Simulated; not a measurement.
# AcClO (P4/nmm): V_O, q = −1

How does the lattice of AcClO (P4/nmm) respond to V_O at charge −1, and which states lie at the filling edge? The model is a cell of 48 host atoms with 1 O taken out.

Main program and level: unnamed code; plane-wave PAW DFT, PBEsol and HSE06; relaxation and single points of a defect supercell at fixed charge in a uniform background.

### 1. The structure

The cell holds 47 atoms: 16 Ac, 16 Cl and 15 O. Cell: a = 8.418 Å, b = 8.418 Å, c = 14.076 Å, α = 90.0°, β = 90.0°, γ = 90.0°. It derives from AcClO (space group P4/nmm). Nearest the centre at fractional (0.500, 0.500, 0.500): Ac25 at 2.45 Å, Ac37 at 2.45 Å, Ac44 at 2.45 Å, Ac20 at 2.45 Å, O36 at 2.98 Å, O47 at 2.98 Å, O12 at 2.98 Å, O24 at 2.98 Å. The cell carries charge −1.

As a file:

```xyz
47
Lattice="8.4178 0.0000 0.0000 0.0000 8.4178 0.0000 0.0000 0.0000 14.0759" Properties=species:S:1:pos:R:3 pbc="T T T"
Ac    0.0000    2.1044    5.7742
Ac    2.1044    0.0000    1.2638
Cl    2.1044    0.0000    4.4442
Cl    0.0000    2.1044    2.5938
O     0.0000    0.0000    0.0000
O     2.1044    2.1044    0.0000
Ac    0.0000    2.1044   12.8121
Ac    2.1044    0.0000    8.3017
Cl    2.1044    0.0000   11.4822
Cl    0.0000    2.1044    9.6317
O     0.0000    0.0000    7.0380
O     2.1044    2.1044    7.0380
Ac    0.0000    6.3133    5.7742
Ac    2.1044    4.2089    1.2638
Cl    2.1044    4.2089    4.4442
Cl    0.0000    6.3133    2.5938
O     0.0000    4.2089    0.0000
O     2.1044    6.3133    0.0000
Ac    0.0000    6.3133   12.8121
Ac    2.1044    4.2089    8.3017
Cl    2.1044    4.2089   11.4822
Cl    0.0000    6.3133    9.6317
O     0.0000    4.2089    7.0380
O     2.1044    6.3133    7.0380
Ac    4.2089    2.1044    5.7742
Ac    6.3133    0.0000    1.2638
Cl    6.3133    0.0000    4.4442
Cl    4.2089    2.1044    2.5938
O     4.2089    0.0000    0.0000
O     6.3133    2.1044    0.0000
Ac    4.2089    2.1044   12.8121
Ac    6.3133    0.0000    8.3017
Cl    6.3133    0.0000   11.4822
Cl    4.2089    2.1044    9.6317
O     4.2089    0.0000    7.0380
O     6.3133    2.1044    7.0380
Ac    4.2089    6.3133    5.7742
Ac    6.3133    4.2089    1.2638
Cl    6.3133    4.2089    4.4442
Cl    4.2089    6.3133    2.5938
O     4.2089    4.2089    0.0000
O     6.3133    6.3133    0.0000
Ac    4.2089    6.3133   12.8121
Ac    6.3133    4.2089    8.3017
Cl    6.3133    4.2089   11.4822
Cl    4.2089    6.3133    9.6317
O     6.3133    6.3133    7.0380
```

Known beforehand: the electronic dielectric constant, (4.22, 4.22, 4.09), and the static one, (15.22, 15.22, 10.58), computed on the host (DFPT, PBEsol).

The cell's shortest repeat is 8.4 Å.

Spin is on, and the cell's moment is fixed at 1 μB.

### 2. Relaxation, PBEsol

Random displacements of about 0.05 Å break the site symmetry at the start, so that the relaxation can reach a distorted minimum if there is one. Forces are taken at one point at (¼, ¼, ¼). The cell holds 1 electron more than the neutral one, with a uniform background that keeps it neutral on the whole. The electron count is odd, so at least one spin is unpaired; this run locks the moment at 1 μB.

Input file qm1_M1.relax/input.yaml:

```yaml
crystal:
  lattice:
    - [4.20889852, 0.0, 0.0]
    - [0.0, 4.20889852, 0.0]
    - [0.0, 0.0, 7.03795424]
  atoms:
    - { symbol: Ac, position: [0.0, 0.5, 0.820434] }
    - { symbol: Ac, position: [0.5, 0.0, 0.179566] }
    - { symbol: Cl, position: [0.5, 0.0, 0.631462] }
    - { symbol: Cl, position: [0.0, 0.5, 0.368538] }
    - { symbol: O, position: [0.0, 0.0, 0.0] }
    - { symbol: O, position: [0.5, 0.5, 0.0] }
  supercell: [2, 2, 2]
  defects: [{ vacancy: 46 }]
total_charge: -1
basis:
  ecutwfc: 420
  xc_grid: 2
hamiltonian:
  xc: pbesol
  pseudopotentials:
    kind: paw
    paw: { Cl: "soft_1/Cl.paw", O: "soft_1/O.paw" }
    xc_functional: pbe
kpoints:
  mp_grid: { grid: [1, 1, 1], shift: [0.25, 0.25, 0.25] }
magnetization:
  spin_polarized: true
  initial_magnetization: 1
  spin_locking: { lock_magnetization: hard }
scf:
  occupations: { method: fixed }
  max_iter: 80
output:
  forces: true
  charged_corrections:
    epsilon: [4.22, 4.22, 4.09]
    static_epsilon: [15.22, 15.22, 10.58]
    defect_position: [0.5, 0.5, 0.5]
relax:
  f_tol: 0.02
  max_steps: 60
  random_displacement: { amplitude: 0.05, seed: 855 }
checkpoint:
  write: "../qm1_M1.relax.run"
  compress: false
  write_wavefunctions: true
  write_every: 100000
```

Command:

```console
$ dft run input.yaml --threads 4 --pin off --max-ram 17899MiB --backend cpu --events-out ev --progress --plain --runs-dir out
```

Numbers of over 12 decimals in the logs are rounded to 6 here.

What it wrote:

```text
[... repeated set-up lines and file paths are left out, and long positions are rounded to six places ...]
Warning: basis.ecutwfc = 420 eV is below the records' recommended 590 eV, and the density's cutoff is lower with it unless basis.ecutrho_ratio is high enough to keep the records' density cutoff: compare with a run at a higher cutoff
Engine: dft, aarch64-unknown-linux-gnu
Pseudopotentials: kind: paw
Pseudopotential: Ac, paw, valence charge 21, recommended cutoff 590 eV (normal), Ac.paw
Pseudopotential: Cl, paw, valence charge 7, recommended cutoff 420 eV (normal), soft_1/Cl.paw
Pseudopotential: O, paw, valence charge 6, recommended cutoff 420 eV (normal), soft_1/O.paw
Functional definition: PBEsol
  exchange = pbesol_x
  correlation = pbesol_c
Crystal: 47 atoms, lattice volume = 997.409 Å³
Basis set: ecut = 420 eV, 19475 PW (Γ), exchange–correlation on 128×128×216 points (8 copies of the dense FFT grid, shifted against one another)
Bands: 324, of which v1, the nominal top of the filled ones, is band 270 counted from 1 (269 counted from 0)
Symmetry: 1 space group operations
k-points: 1
Non-local potential: Ac, projectors of the file, l = 0: 3, l = 1: 3, l = 2: 3, l = 3: 3
Non-local potential: Cl, projectors of the file, l = 0: 2, l = 1: 2, l = 2: 1
Non-local potential: O, projectors of the file, l = 0: 2, l = 1: 2, l = 2: 1
PAW form: soft (Blöchl's): semilocal exchange-correlation on the pseudo side does not see the compensation charge
PAW frozen core: Ac, regenerated for the run's functional, and the local potential with it (the file was generated under x = pbe(κ = 0.804, μ = 0.219515), c = pbe(β = 0.066725))
PAW frozen core: Cl, regenerated for the run's functional, and the local potential with it (the file was generated under x = pbe(κ = 0.804, μ = 0.219515), c = pbe(β = 0.066725))
PAW frozen core: O, regenerated for the run's functional, and the local potential with it (the file was generated under x = pbe(κ = 0.804, μ = 0.219515), c = pbe(β = 0.066725))
PAW one-centre angular grid: Ac, 590 points (default); XC on 64 Gauss nodes
PAW one-centre angular grid: Cl, 110 points (default); XC on 64 Gauss nodes
PAW one-centre angular grid: O, 110 points (default); XC on 64 Gauss nodes
Initial density: superposition of atomic densities (chi_scale 0.1, normalization cell, long waves kept (reshape's long-wave potential 0.47 eV rms))
Starting moments: Σ|m| = 1 μB on 47 of 47 sites
Initial wavefunctions: pseudopotential atomic-orbital guess
Functional: x = pbesol(κ = 0.804, μ = 0.123457), c = pbesol(β = 0.046)
SCF iter   1: F=—  HF=-279257.342882 eV  |F-HF|=—  |Δ(HF+E_count)|=         —  Δρ=3.77e-2 (↑3.77e-2 ↓3.67e-2)  dr2=1.62e2  dr2_m=4.91e-2  M=1.000 μB ∫|m|=1.075 μB  β_m=0.30  ethr=3.10e-3  ⟨swp⟩=8.0  Hψ=1995  notcnv=0  defer=104
preconditioner: auto → Resta (q_TF=auto, 2.462 Å⁻¹)  ε∞=4.1  [insulator: Δε(μ)=0.147 eV  Ē_g=12.496 eV  n_scr=262 (ndim 8)  ℏωp=21.9 eV  f_vac=0.006  ε∞_Penn≈4.1]
spin=Collinear: Resta preconditioning applied to the charge; magnetization (m = ρ↑ − ρ↓) channel mixes plain (no charge-response kernel on spin).
SCF iter   2: F=—  HF=-279228.973498 eV  |F-HF|=—  |Δ(HF+E_count)|=    2.84e1  Δρ=1.99e-2 (↑1.99e-2 ↓1.93e-2)  dr2=4.93e1  dr2_m=2.45e-2  M=1.000 μB ∫|m|=1.041 μB  β_m=0.47  ethr=3.10e-3  ⟨swp⟩=5.0  Hψ=1073  notcnv=0  defer=103
SCF iter   3: F=—  HF=-279215.112746 eV  |F-HF|=—  |Δ(HF+E_count)|=    1.39e1  Δρ=7.77e-3 (↑7.77e-3 ↓7.42e-3)  dr2=4.81e0  dr2_m=2.52e-2  M=1.000 μB ∫|m|=1.051 μB  β_m=0.63  ethr=3.10e-3  ⟨swp⟩=5.0  Hψ=1044  notcnv=0  defer=100
SCF iter   4: F=—  HF=-279213.509632 eV  |F-HF|=—  |Δ(HF+E_count)|=    1.60e0  Δρ=3.52e-3 (↑3.41e-3 ↓3.52e-3)  dr2=7.10e-1  dr2_m=2.03e-3  M=1.000 μB ∫|m|=1.084 μB  β_m=0.63  ethr=8.93e-4  ⟨swp⟩=4.0  Hψ=1028  notcnv=0  defer=105
SCF iter   5: F=—  HF=-279213.388416 eV  |F-HF|=—  |Δ(HF+E_count)|=   1.21e-1  Δρ=1.50e-3 (↑1.50e-3 ↓1.46e-3)  dr2=9.02e-2  dr2_m=8.00e-4  M=1.000 μB ∫|m|=1.111 μB  β_m=0.72  ethr=1.32e-4  ⟨swp⟩=4.5  Hψ=978  notcnv=0  defer=105
SCF iter   6: F=—  HF=-279213.390887 eV  |F-HF|=—  |Δ(HF+E_count)|=   2.47e-3  Δρ=7.65e-4 (↑7.57e-4 ↓7.65e-4)  dr2=2.35e-2  dr2_m=5.09e-5  M=1.000 μB ∫|m|=1.106 μB  β_m=0.70  ethr=1.67e-5  ⟨swp⟩=4.0  Hψ=981  notcnv=0  defer=105
SCF iter   7: F=—  HF=-279213.390716 eV  |F-HF|=—  |Δ(HF+E_count)|=   1.71e-4  Δρ=2.44e-4 (↑2.44e-4 ↓2.29e-4)  dr2=1.95e-3  dr2_m=2.57e-5  M=1.000 μB ∫|m|=1.108 μB  β_m=0.79  ethr=4.35e-6  ⟨swp⟩=3.0  Hψ=889  notcnv=0  defer=105
SCF iter   8: F=—  HF=-279213.391481 eV  |F-HF|=—  |Δ(HF+E_count)|=   7.64e-4  Δρ=1.11e-4 (↑1.11e-4 ↓1.07e-4)  dr2=5.50e-4  dr2_m=1.80e-6  M=1.000 μB ∫|m|=1.107 μB  β_m=0.72  ethr=3.62e-7  ⟨swp⟩=2.5  Hψ=1000  notcnv=0  defer=105
SCF iter   9: F=—  HF=-279213.391508 eV  |F-HF|=—  |Δ(HF+E_count)|=   2.75e-5  Δρ=4.13e-5 (↑4.13e-5 ↓3.94e-5)  dr2=6.25e-5  dr2_m=3.32e-7  M=1.000 μB ∫|m|=1.107 μB  β_m=0.74  ethr=1.02e-7  ⟨swp⟩=2.5  Hψ=896  notcnv=0  defer=105
SCF iter  10: F=-279213.391535 eV  HF=-279213.391534 eV  |F-HF|=1.19e-6  |Δ(HF+E_count)|=   2.62e-5  Δρ=1.20e-5 (↑1.20e-5 ↓1.20e-5)  dr2=7.82e-6  dr2_m=4.39e-8  M=1.000 μB ∫|m|=1.106 μB  ethr=1.86e-9  ⟨swp⟩=5.0  Hψ=1765  notcnv=0
SCF 1 converged in 10 iterations: F = -279213.391535 eV  dr2 = 7.82e-6
  greatest PAW one-centre occupation: 0.994 electrons in one spin orbital (limit 2), on the Ac atom at site 24 (counted from 0), in its partial waves of l = 2
relax step   1: F+E_penalty+E_count = -279213.39153539 eV  Δ(F+E_penalty+E_count) = +0.000e0 eV  max|allowed force component| = 1.299e0 eV/Å  Δτ_max = 0.0000 Å  (10 SCF iters, dr2 threshold 1.00e-5 eV, accepted)
[... the SCF cycles and remarks between the steps are left out from here to the last step ...]
relax step   2: F+E_penalty+E_count = -279213.53927082 eV  Δ(F+E_penalty+E_count) = -1.477e-1 eV  max|allowed force component| = 1.201e0 eV/Å  Δτ_max = 0.1983 Å  (7 SCF iters, dr2 threshold 1.00e-4 eV, accepted)
relax step   3: F+E_penalty+E_count = -279213.90586121 eV  Δ(F+E_penalty+E_count) = -3.666e-1 eV  max|allowed force component| = 4.287e-2 eV/Å  Δτ_max = 0.1032 Å  (6 SCF iters, dr2 threshold 9.02e-5 eV, accepted)
relax step   4: F+E_penalty+E_count = -279213.90586678 eV  Δ(F+E_penalty+E_count) = -5.563e-6 eV  max|allowed force component| = 4.366e-2 eV/Å  Δτ_max = 0.0000 Å  (5 SCF iters, accepted)
relax step   5: F+E_penalty+E_count = -279213.90759594 eV  Δ(F+E_penalty+E_count) = -1.729e-3 eV  max|allowed force component| = 2.741e-2 eV/Å  Δτ_max = 0.0193 Å  (8 SCF iters, accepted)
SCF iter   1: F=—  HF=-279213.908716 eV  |F-HF|=—  |Δ(HF+E_count)|=         —  Δρ=2.54e-4 (↑2.54e-4 ↓2.46e-4)  dr2=2.23e-3  dr2_m=3.25e-6  M=1.000 μB ∫|m|=1.105 μB  β_m=0.30  ethr=3.08e-6  ⟨swp⟩=6.0  Hψ=1604  notcnv=0  defer=105
SCF iter   2: F=—  HF=-279213.908442 eV  |F-HF|=—  |Δ(HF+E_count)|=   2.74e-4  Δρ=1.76e-4 (↑1.76e-4 ↓1.70e-4)  dr2=9.09e-4  dr2_m=1.32e-6  M=1.000 μB ∫|m|=1.105 μB  β_m=0.57  ethr=4.14e-7  ⟨swp⟩=1.0  Hψ=720  notcnv=0  defer=105
SCF iter   3: F=—  HF=-279213.908225 eV  |F-HF|=—  |Δ(HF+E_count)|=   2.17e-4  Δρ=3.14e-5 (↑3.14e-5 ↓3.07e-5)  dr2=3.40e-5  dr2_m=9.21e-8  M=1.000 μB ∫|m|=1.105 μB  β_m=0.58  ethr=1.69e-7  ⟨swp⟩=2.0  Hψ=1079  notcnv=0  defer=104
SCF iter   4: F=—  HF=-279213.907971 eV  |F-HF|=—  |Δ(HF+E_count)|=   2.54e-4  Δρ=1.10e-5 (↑1.10e-5 ↓1.10e-5)  dr2=4.55e-6  dr2_m=8.10e-9  M=1.000 μB ∫|m|=1.105 μB  β_m=0.70  ethr=6.31e-9  ⟨swp⟩=2.0  Hψ=887  notcnv=0  defer=104
SCF iter   5: F=—  HF=-279213.907971 eV  |F-HF|=—  |Δ(HF+E_count)|=   1.49e-7  Δρ=5.25e-6 (↑5.17e-6 ↓5.25e-6)  dr2=9.48e-7  dr2_m=6.30e-10  M=1.000 μB ∫|m|=1.105 μB  β_m=0.64  ethr=8.44e-10  ⟨swp⟩=2.0  Hψ=895  notcnv=0  defer=104
SCF iter   6: F=—  HF=-279213.907971 eV  |F-HF|=—  |Δ(HF+E_count)|=   1.17e-7  Δρ=1.63e-6 (↑1.63e-6 ↓1.56e-6)  dr2=1.22e-7  dr2_m=4.05e-10  M=1.000 μB ∫|m|=1.105 μB  β_m=0.77  ethr=1.76e-10  ⟨swp⟩=2.0  Hψ=895  notcnv=0  defer=104
SCF iter   7: F=-279213.907971 eV  HF=-279213.907971 eV  |F-HF|=1.59e-8  |Δ(HF+E_count)|=   1.49e-8  Δρ=6.11e-7 (↑6.11e-7 ↓5.96e-7)  dr2=2.73e-8  dr2_m=8.68e-11  M=1.000 μB ∫|m|=1.105 μB  ethr=1.86e-11  ⟨swp⟩=4.0  Hψ=1577  notcnv=0
SCF 6 converged in 7 iterations: F = -279213.907971 eV  dr2 = 2.73e-8
relax step   6: F+E_penalty+E_count = -279213.90797100 eV  Δ(F+E_penalty+E_count) = -3.751e-4 eV  max|allowed force component| = 1.725e-2 eV/Å  Δτ_max = 0.0089 Å  (7 SCF iters, accepted)
NSCF: frozen V_eff on 1 k-points
the band table was solved once a step of the walk had ended and its energy, with any forces and stress, was formed, with the checks that follow a solve (3152 applications of the Hamiltonian). They found nothing against the state; [...]
SCF converged after 7 iterations
Stability checked in part: among states of this total moment the steps that led to this state did not find it unstable. No probe was made; neither looks for a lower state of another moment (fixed_total_moment; see scf.lower_state_search)
Magnetization: 1.0000 μB (270.0000 up, 269.0000 down)
Absolute magnetization: 1.1065 μB (∫|ρ↑−ρ↓|, with the PAW one-centre terms)
Spin contamination: 0.0007 ħ² per cell (⟨S²⟩ above its minimum at these occupations)
Per-site moments (μB) at R_I (Å): [(0.00570353, 1.013448), (0.00908146, 1.014612), (0.00465164, 1.309835), [... 44 left out ...]
Free energy (F): -279213.907971 eV
Harris-Foulkes:  -279213.907971 eV  (|F-HF|=1.59e-8)
Internal energy: -279213.907971 eV  (E = F + TS)
E sigma→0 (E₀):  -279213.907971 eV
Fermi energy:    14.012028 (↑ 14.012028, ↓ 12.795922) eV
--- Per-component energies (eV) ---
  E_band       = -9645.789734
  E_kinetic    = 11390.246002
  E_local      = -66025.160399  (includes V_loc(G=0)·N_el)
  E_nonlocal   = 11462.757083
  E_hartree    = 24037.403166
  E_xc         = -12628.625385
  E_vxc        = -6858.487025  (∫ρ·V_xc dr)
  E_paw        = -196278.716107  (= ΣΔE_a)
  E_vpaw       = -7691.150540  (= ΣTr[D̂ρ^β])
  E_aug_tail   = 1.198647  (compensation charges beyond the density's cutoff)
  E_ewald      = -51178.600155
  E_core_change = 5.589176  (= ΣΔE_core)
  E_smearing   = -0.000000  (= −TS)
  E_closure    = 0.000000  (closes the sum)
  E_deformation_potential = -18.596001  (in the stress; not in F)
  Σ components = -279213.907971   (vs F -279213.907971, Δ=0.00e0)
--- Forces (eV/Å), atoms counted from 1 ---
  atom   1  Ac     0.00440725     0.01284889     0.00198269
  atom   2  Ac     0.00095044     0.00601092     0.00031061
  [... 9 atoms left out ...]
  atom  12  O     -0.00841979    -0.00920465     0.00053502
  [... 2 atoms left out ...]
  atom  15  Cl    -0.00362731     0.00663915     0.00431116
  [... 4 atoms left out ...]
  atom  20  Ac     0.00397756     0.00214459     0.00193311
  [... 3 atoms left out ...]
  atom  24  O      0.00497966    -0.00065230    -0.00146885
  atom  25  Ac     0.00876117     0.00277409    -0.00497882
  [... 10 atoms left out ...]
  atom  36  O      0.00254350    -0.00481877    -0.00128670
  atom  37  Ac    -0.01258862    -0.01068723    -0.00195105
  [... 1 atom left out ...]
  atom  39  Cl     0.00342063     0.00215849     0.00469377
  [... 4 atoms left out ...]
  atom  44  Ac    -0.00321612    -0.00210683     0.00215177
  [... 2 atoms left out ...]
  atom  47  O      0.01133718     0.00617715    -0.00457399
  max |Σ_I F_I| component: 8.87e-5 eV/Å
--- Charged-cell corrections in eV (Makov–Payne, q = -1.000 e, ε = [15.220, 15.220, 10.580]) ---
  F (periodic)     = -279213.907971  (uncorrected; the corrections below are reported, never added to it)
  E_corr1          = +0.121323  (monopole, q²α_M/2ε̄L, of the cell on which ε is isotropic)
  F Makov-Payne    = -279213.786648  (F + E_corr1; no measured alignment; for a localised charge, not one spread in a band: unchecked)
  no potential alignment in this run, which stands beside a crystal: run the host's input off dft write-host-input, and read the two finished runs by dft place-levels (neither reads a slab, a wire or a sheet, whose cell leaves a vacuum)
--- Band table (eV) ---
  k-point 0 ↑: bands = ["-61.6946", "-61.6917", "-61.6870", "-61.6860", [... 316 left out ...] "16.6316", "16.6413", "16.6733", "16.6873"]
  k-point 0 ↓: bands = ["-61.6931", "-61.6902", "-61.6857", "-61.6847", [... 316 left out ...] "16.6655", "16.6697", "16.7061", "16.7144"]
--- Relaxed structure (6 steps of the walk, 6 accepted, 0 SCFs on fresh bases) ---
  F+E_penalty+E_count = -279213.90797100 eV   max|allowed force component| = 1.725e-2 eV/Å
  atoms:
    - { symbol: Ac, position: [0.000967, 0.249815, 0.409399] }
    - { symbol: Ac, position: [0.250064, -0.000475, 0.090685] }
    [... 9 atoms left out ...]
    - { symbol: O, position: [0.251757, 0.251052, 0.500400] }
    [... 2 atoms left out ...]
    - { symbol: Cl, position: [0.253935, 0.499735, 0.317654] }
    [... 4 atoms left out ...]
    - { symbol: Ac, position: [0.245325, 0.499944, 0.592729] }
    [... 3 atoms left out ...]
    - { symbol: O, position: [0.252102, 0.747909, 0.500174] }
    - { symbol: Ac, position: [0.500479, 0.244306, 0.407511] }
    [... 10 atoms left out ...]
    - { symbol: O, position: [0.748773, 0.251206, 0.500190] }
    - { symbol: Ac, position: [0.500237, 0.754754, 0.407641] }
    [... 1 atom left out ...]
    - { symbol: Cl, position: [0.745653, 0.499375, 0.317140] }
    [... 4 atoms left out ...]
    - { symbol: Ac, position: [0.755747, 0.499378, 0.592892] }
    [... 2 atoms left out ...]
    - { symbol: O, position: [0.748934, 0.748239, 0.499978] }
```

Wall time 3.9 min (4 threads of Arm Neoverse V1, shared host); peak memory 4.2 GiB.

Step by step:

```tsv
step	energy less that of the first step (eV)	largest force component (eV/Å)
1	0.0000	1.2988
2	-0.1477	1.2014
3	-0.5143	0.0429
4	-0.5143	0.0437
5	-0.5161	0.0274
6	-0.5164	0.0173
```

The atoms that moved most (Å, from the sites as typed, ahead of the random displacement, the mean shift of all atoms taken out):

```tsv
atom	dx	dy	dz	length
Ac44	0.046	-0.002	0.042	0.063
Ac25	0.002	-0.045	-0.040	0.060
Ac37	0.000	0.043	-0.038	0.057
Ac20	-0.041	0.002	0.040	0.057
Cl22	0.002	0.047	-0.005	0.047
Cl27	0.046	0.007	0.001	0.047
Cl10	-0.006	-0.046	-0.001	0.047
Cl3	-0.046	-0.002	0.005	0.046
```

The largest force component ends at 0.0173 eV/Å, within the tolerance of 0.02 eV/Å. The energy fell by 0.52 eV, counted from the randomly displaced start.

Neighbours of the ideal centre at the end:

```tsv
atom	distance (Å)
Ac37	2.508
Ac20	2.510
Ac25	2.515
Ac44	2.519
O24	2.951
O47	2.959
O12	2.959
O36	2.962
```

(Part 1 of 2 ends here.)

[Logs are printed without paths, hosts, clocks, repeated set-up lines and the standing remarks that a program may print on its own settings, such as how far it seeks lower states.]

[Hosts, paths, dates, database ids (printed as entryN), source tags and the programs' standing remarks are cut or masked in the printed files.]

[A defect's name tells the site on which it was built; relaxed atoms can leave that site.]

[For some hosts the program warned that the k-mesh of the response run may be too coarse for force constants and the static dielectric constant; such warnings are not shown here.]
